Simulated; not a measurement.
# ZnS (F-43m): B_Zn, q = −1, part 2 of 2

Aim: the structure, spin and electronic states of B_Zn in ZnS (F-43m) with charge −1. The model is a cell of 54 host atoms with 1 Zn taken out and 1 B put in.

Plane-wave PAW DFT, r2SCAN; relaxation and single points of a defect supercell at fixed charge in a uniform background.

So far: The starting structure; Geometry, r2SCAN.

**3. Single point**

Level of this step: plane-wave PAW DFT, r2SCAN; single point of a charged defect supercell on the structure relaxed with r2SCAN; PAW set soft_1.

The relaxed structure is kept and the sampling changed to a 2×2×2 shifted mesh. This run also reports how far each state near the gap is spread.

The sampling is now a 2×2×2 shifted mesh.

File qm1.point/input.yaml:

```yaml
crystal:
  checkpoint: "../qm1.relax.run"
  host: checkpoint
total_charge: -1
basis:
  ecutwfc: 500
  xc_grid: 2
hamiltonian:
  xc: r2scan
  pseudopotentials: { kind: paw, paw: { folder: soft_1 } }
kpoints:
  mp_grid: { grid: [2, 2, 2], shift: [0.5, 0.5, 0.5] }
scf:
  occupations: { method: fermi_dirac, width: 0.01 }
  max_iter: 100
output:
  forces: true
  eigenvalues: true
  charged_corrections:
    epsilon: 6.09
    static_epsilon: 9.21
    defect_position: [0.666667, 0.333333, 0.666667]
  eigenstates: { localisation: true }
  populations: true
  band_densities: [{ bands: [v1, v1] }, { bands: [c1, c1] }]
  write_density: true
  write_potential: true
  volumetric_format: npy
  elf: true
checkpoint:
  read: "../qm1.relax.run"
  write: "../qm1.point.run"
  compress: false
  write_wavefunctions: false
  write_every: 100000
```

On the command line:

```console
> dft run input.yaml --threads 4 --pin off --max-ram 15073MiB --backend cpu --events-out ev --progress --plain --runs-dir out
```

Numbers of over 12 decimals in the logs are rounded to 6 here.

What it wrote:

```text
[...]
crystal.checkpoint: the structure is that of <dir>, a `relax` run, at its step 10: its result, under r2scan at a charge of -1 e; 54 atoms read, 0 with a starting moment; crystal.structure_sha256 for this input is
[...]
Crystal: 54 atoms, lattice volume = 1057.178 Å³
Basis set: ecut = 500 eV, 26813 PW (Γ), exchange–correlation on 180×180×180 points (8 copies of the dense FFT grid, shifted against one another)
Bands: 293, of which v1, the nominal top of the filled ones, is band 239 counted from 1 (238 counted from 0)
Symmetry: 1 space group operations
[...]
k-points: 4 of 8 (time reversal used)
[...]
Stability of the state it starts from, as read at its close in the unpolarized treatment: not read negative (Ritz values of 1 − χ₀K, real part plus size of imaginary part, from 0.98 to 1.1, by its mixing steps under no symmetry)
[...]
SCF iter  10: F=-111121.173709 eV  HF=-111121.173709 eV  |F-HF|=1.45e-8  |Δ(HF+E_count)|=   2.37e-8  Δρ=1.28e-6  dr2=1.49e-8  dr2_τ=5.61e-10  ethr=2.09e-11  ⟨swp⟩=22.2  Hψ=12140  notcnv=0
SCF 1 converged in 10 iterations: F = -111121.173709 eV  dr2 = 1.49e-8
[...]
SCF converged after 10 iterations
Free energy (F): -111121.173709 eV
[...]
Internal energy: -111121.170592 eV  (E = F + TS)
E sigma→0 (E₀):  -111121.172150 eV
Entropy (-TS):   -0.003117 eV (-0.058 meV/atom)
Fermi energy:    8.871116 eV
[...]
--- Forces (eV/Å), atoms counted from 1 ---
  atom   1  Zn     0.03931936     0.00189302     0.03674897
  atom   2  S     -0.00115260    -0.08114537    -0.00112838
  [... 8 atoms left out ...]
  atom  11  Zn    -0.07508314     0.01864299     0.01810094
  [... 10 atoms left out ...]
  atom  22  S     -0.01196292    -0.01240760    -0.01354669
  [... 1 atom left out ...]
  atom  24  S     -0.08053165    -0.07906010     0.10200879
  [... 3 atoms left out ...]
  atom  28  S     -0.07813774     0.09985715    -0.08048328
  [... 6 atoms left out ...]
  atom  35  Zn    -0.01267188     0.04681530     0.05524107
  [... 4 atoms left out ...]
  atom  40  S      0.10147445    -0.07836029    -0.07865426
  [... 2 atoms left out ...]
  atom  43  Zn     0.01796983     0.01783538    -0.07535322
  [... 3 atoms left out ...]
  atom  47  B     -0.06070065    -0.06063894    -0.06094244
  [... 3 atoms left out ...]
  atom  51  Zn     0.05738358     0.04656646    -0.01443289
  [... 1 atom left out ...]
  atom  53  Zn     0.01893337    -0.07550089     0.01794047
  [... 1 atom left out ...]
  max |Σ_I F_I| component: 6.52e-4 eV/Å
--- Charged-cell corrections in eV (Makov–Payne, q = -1.000 e, ε = 6.090 of the electrons, 9.210 with the ions) ---
[...]
E_corr1          = +0.335193  (monopole, q²α_M/2εL)
  F Makov-Payne    = n/a  (the rows are of the electrons' constant alone; dft place-levels tells what screens the charge)
[...]
--- Band table (eV) ---
[...]
[... further k-points left out ...]
--- Löwdin populations: 54 sites ---
  site symbol       q [e]
     0     Zn     10.6819
     1      S      7.1229
  [... 8 atoms left out ...]
    10     Zn     10.7233
  [... 10 atoms left out ...]
    21      S      6.6325
  [... 1 atom left out ...]
    23      S      6.6557
  [... 3 atoms left out ...]
    27      S      6.6555
  [... 6 atoms left out ...]
    34     Zn     10.7312
  [... 4 atoms left out ...]
    39      S      6.6555
  [... 2 atoms left out ...]
    42     Zn     10.7233
  [... 3 atoms left out ...]
    46      B      3.3421
  [... 3 atoms left out ...]
    50     Zn     10.7310
  [... 1 atom left out ...]
    52     Zn     10.7234
  [... 1 atom left out ...]
  spilling = 0.011428 (of n_electrons = 478.000000)
--- Band densities, each state counted as filled ---
  window                                       electrons  max residual (eV)  cut levels
  bands: [v1, v1]                               2.000000             2.3e-9           0
  bands: [c1, c1]                               2.000000             2.4e-4           0
```

The job ended after 3.1 min (4 threads of Intel Xeon Platinum 8259CL at 2.50GHz (Skylake/Cascade Lake), shared host; peak memory 7.1 GiB).

The column dr2 measures how far the density is from self-consistency, as an energy; F and HF (Harris–Foulkes) agree once it is small.

Under r2SCAN at a 2×2×2 shifted mesh the largest force component on this structure is 0.11 eV/Å, so it isn't at rest in these settings.

From eigenstates.tsv, first k-point; energies on the run's zero. The participation number counts the atoms that a state is spread over, of 54; bands count from 0.

```tsv
spin	band	energy (eV)	occupation	participation	largest share on	share
both	233	4.872	2.00	41.9	S14	0.04
both	234	4.972	2.00	39.4	S32	0.05
both	235	4.973	2.00	39.4	S22	0.04
both	236	5.365	2.00	39.9	S50	0.04
both	237	5.365	2.00	39.9	S8	0.04
both	238	8.309	2.00	33.1	B47	0.08
both	239	8.896	0.15	42.8	B47	0.07
both	240	9.187	0.00	23.6	B47	0.10
both	241	9.187	0.00	23.7	B47	0.10
both	242	9.226	0.00	33.4	B47	0.07
both	243	9.459	0.00	41.5	Zn1	0.04
```

Under r2SCAN at the first k-point of a 2×2×2 shifted mesh, the highest filled state is spread over 33 of 54 atoms, and the lowest empty one, 0.59 eV above it, is spread over 43 of 54 atoms.

Löwdin populations of the atoms near the centre, and their excess over far atoms of the same element, which can also hold differences between inequivalent host sites (the log counts sites from 0):

```tsv
atom	distance from the centre (Å)	electrons	excess
B47	0.01	3.342	-
S22	1.99	6.633	-0.505
S28	2.01	6.655	-0.482
S40	2.02	6.655	-0.482
S24	2.02	6.656	-0.481
Zn53	3.75	10.723	0.038
Zn11	3.75	10.723	0.038
Zn43	3.75	10.723	0.038
```

Smooth density of the highest filled band in the ac plane at fractional y = 0.333, through the centre, with atoms of Zn and B within 0.45 Å of it.

Ten steps, logarithmic in the rise over the least value, from '0' (0.000 Å⁻³) to '9' (0.066 Å⁻³), each cell a mean:
```
32100111002655543334463111121012
11110022100244323442232100122100
11111122210011125776411100012211
11111122110000025676520000001222
11111111000000013454321000000011
11111111100000013567765310000001
22110012211220013579998741001211
64310101346642112468999963110235
65420231245643224447899974353235
55531344224555424654689875576424
56542145423455533565446664577523
55553124421345543345433333456523
55554310110234444432211111122234
66654321000123445554321000001345
56654322101122334554443100001345
75554211102211112454574210000126
55542111001100012234453110010001
23321344310110013432233210122100
11101456520122103554211211122221
11000245421233321234310111111111
11100011113444443221100011111001
11110001245555555544321111111111
11111112345566655554443211111112
42111111236756655554574211111113
```
Columns run along a (11.4 Å), rows up along c (11.4 Å). Atoms in or near the plane, at fractional coordinates: Zn at (0.00, 0.00), Zn at (0.00, 0.34), Zn at (0.00, 0.67), Zn at (0.34, 0.00), Zn at (0.33, 0.33), Zn at (0.34, 0.67), Zn at (0.66, 0.00), Zn at (0.67, 0.34), B at (0.67, 0.67).

Smooth density of the lowest empty band in the ac plane at fractional y = 0.333, through the centre, with atoms of Zn and B within 0.45 Å of it.

Values in units of 1e-2 Å⁻³, 13 rows by 16 columns, each cell a mean:
```
0.3 0.2 0.1 0.1 0.1 0.3 0.3 0.2 0.2 0.3 0.6 0.4 0.1 0.1 0.1 0.1
0.2 0.2 0.1 0.2 0.1 0.1 0.1 0.1 0.5 0.8 0.3 0.2 0.1 0.2 0.3 0.1
0.2 0.2 0.2 0.1 0.1 0.1 0.1 0.2 0.4 0.6 0.8 0.4 0.1 0.1 0.1 0.1
0.3 0.2 0.1 0.1 0.1 0.3 0.3 0.2 0.4 1.6 2.5 2.2 0.6 0.2 0.2 0.3
1.1 0.4 0.2 0.2 0.2 1.1 0.5 0.2 0.8 1.1 3.2 2.8 1.0 0.6 0.2 0.7
0.7 0.6 0.3 0.7 0.3 0.4 0.9 0.4 0.8 1.6 0.9 1.3 0.6 0.8 0.5 0.3
0.4 0.5 0.2 0.2 0.2 0.2 0.5 0.7 0.4 0.4 0.5 0.3 0.3 0.3 0.2 0.2
0.4 0.4 0.2 0.1 0.1 0.2 0.3 0.4 0.8 0.8 0.4 0.3 0.2 0.1 0.1 0.3
0.7 0.4 0.1 0.1 0.1 0.4 0.2 0.2 0.2 0.5 1.1 0.3 0.1 0.1 0.1 0.4
0.2 0.2 0.1 0.3 0.1 0.1 0.1 0.1 0.4 0.3 0.2 0.2 0.1 0.1 0.1 0.1
0.2 0.2 0.2 0.4 0.2 0.1 0.2 0.2 0.3 0.6 0.2 0.1 0.1 0.1 0.1 0.1
0.3 0.3 0.2 0.2 0.1 0.3 0.3 0.3 0.5 0.4 0.3 0.2 0.2 0.2 0.2 0.2
0.4 0.3 0.2 0.2 0.2 0.7 0.4 0.4 0.5 0.7 1.1 0.4 0.2 0.2 0.2 0.3
```
Columns run along a (11.4 Å), rows up along c (11.4 Å). Atoms in or near the plane, at fractional coordinates: Zn at (0.00, 0.00), Zn at (0.00, 0.34), Zn at (0.00, 0.67), Zn at (0.34, 0.00), Zn at (0.33, 0.33), Zn at (0.34, 0.67), Zn at (0.66, 0.00), Zn at (0.67, 0.34), B at (0.67, 0.67).

Electrostatic potential energy in the ac plane at fractional y = 0.333, through the centre, with atoms of Zn and B within 0.45 Å of it. With pseudopotentials it is smooth inside the atoms' cores, unlike the true potential.

Ten even steps from '0' (-56 eV) to '9' (10 eV), each cell a mean:
```
01489999851015899997300379999962
54689877887446898889854589887887
99999876789989998667998899976789
99999998889999998756899999998889
99999999999999999987899999999999
99999999878999999998899999999878
47999999632479999997558999999632
03799999620037999997324799999720
01589999851015898888633688889851
54689877887556898656887788657887
98999976789999999755799999755799
99999998889999999987899999987899
99999999999999999999999999999999
89999999878999999997789999999877
36999998522589999984225899999631
02699999610038999985000489999730
01589999851016999998410379999962
65789877887557998788865689887898
99999876789999998668999999986789
99999998889999999888999999998889
99999999999999999999999999999999
99999999888999999998889999999878
47999999632479999974236999999732
02799999620037999984001699999720
```
Columns run along a (11.4 Å; values clipped at the 3rd and 97th percentile), rows up along c (11.4 Å). Atoms in or near the plane, at fractional coordinates: Zn at (0.00, 0.00), Zn at (0.00, 0.34), Zn at (0.00, 0.67), Zn at (0.34, 0.00), Zn at (0.33, 0.33), Zn at (0.34, 0.67), Zn at (0.66, 0.00), Zn at (0.67, 0.34), B at (0.67, 0.67).

From the caveats of place-levels on the r2SCAN run of this state at a 2×2×2 shifted mesh, each cut to its opening words:

- charge −1: it parts from the run at its places by a charge that spreads by about 2 Å along one vector (1.6 Å or more is wide), by its potential at epsilon 6.09, taken for [...]
- charge −1: the host's ions (past the first shell or, of a walk that freed a part, those that it held) aren't shown at rest: they stand up to 0.071 Å off their sites, 2.13 [...]

**4. Outcome**

```
charge                                                                 : −1
total moment                                                           : none, the run has no spin polarisation
energy over the lowest state of this charge, uncorrected               : 0.27 eV
energy gained in the first finished relaxation of this state as set up : 1.10 eV, from the randomly displaced start
largest displacement from the ideal sites                              : 0.34 Å
neighbours of B47                                                      : S 1.99, S 2.02, S 2.02, S 2.02, Zn 3.75, Zn 3.75, Zn 3.75, Zn 3.76, Zn 3.76, Zn 3.76, Zn 3.76, Zn 3.76, Zn 3.76, Zn 3.76 Å
move of B47 off its site                                               : 0.00 Å
highest filled state at the first k-point                              : spread over 33 of 54 atoms
lowest empty state at the first k-point                                : 0.59 eV above it, spread over 43 of 54 atoms
```

At charge −1 the cell relaxes by 1.10 eV from its start (a figure that depends in part on that start) in its first finished relaxation; after the last one (r2SCAN) atoms stand up to 0.34 Å from the ideal sites; at the first k-point the highest filled state is spread over 33 of 54 atoms and the lowest empty one lies 0.59 eV above it. place-levels (r2SCAN) holds charge −1 at 2 μB (lowest) and 0 μB (0.23 eV over the lowest), and puts (0/−1) at 2.70 eV (with band filling) (no change of the lowest state) above the valence top, with a gap of 2.70 eV. Another run of this charge, with another spin or start, lies 0.27 eV lower under r2SCAN at a 2×2×2 shifted mesh, so this is not the ground state. The energy fell by 1.104 eV from the randomly displaced start; against the sites as typed, S22 ends farthest off, by 0.34 Å, once the mean shift is taken out. Keep in mind: r2SCAN makes the gap too small and tends to spread out bound carriers; force components of up to 0.11 eV/Å remain in a run at the final settings.

[Logs are printed without paths, hosts, clocks, repeated set-up lines and the standing remarks that a program may print on its own settings, such as how far it seeks lower states.]

[Hosts, paths, dates, database ids (printed as entryN), source tags and the programs' standing remarks are cut or masked in the printed files.]

[A defect's name tells the site on which it was built; relaxed atoms can leave that site.]

[For some hosts the program warned that the k-mesh of the response run may be too coarse for force constants and the static dielectric constant; such warnings are not shown here.]
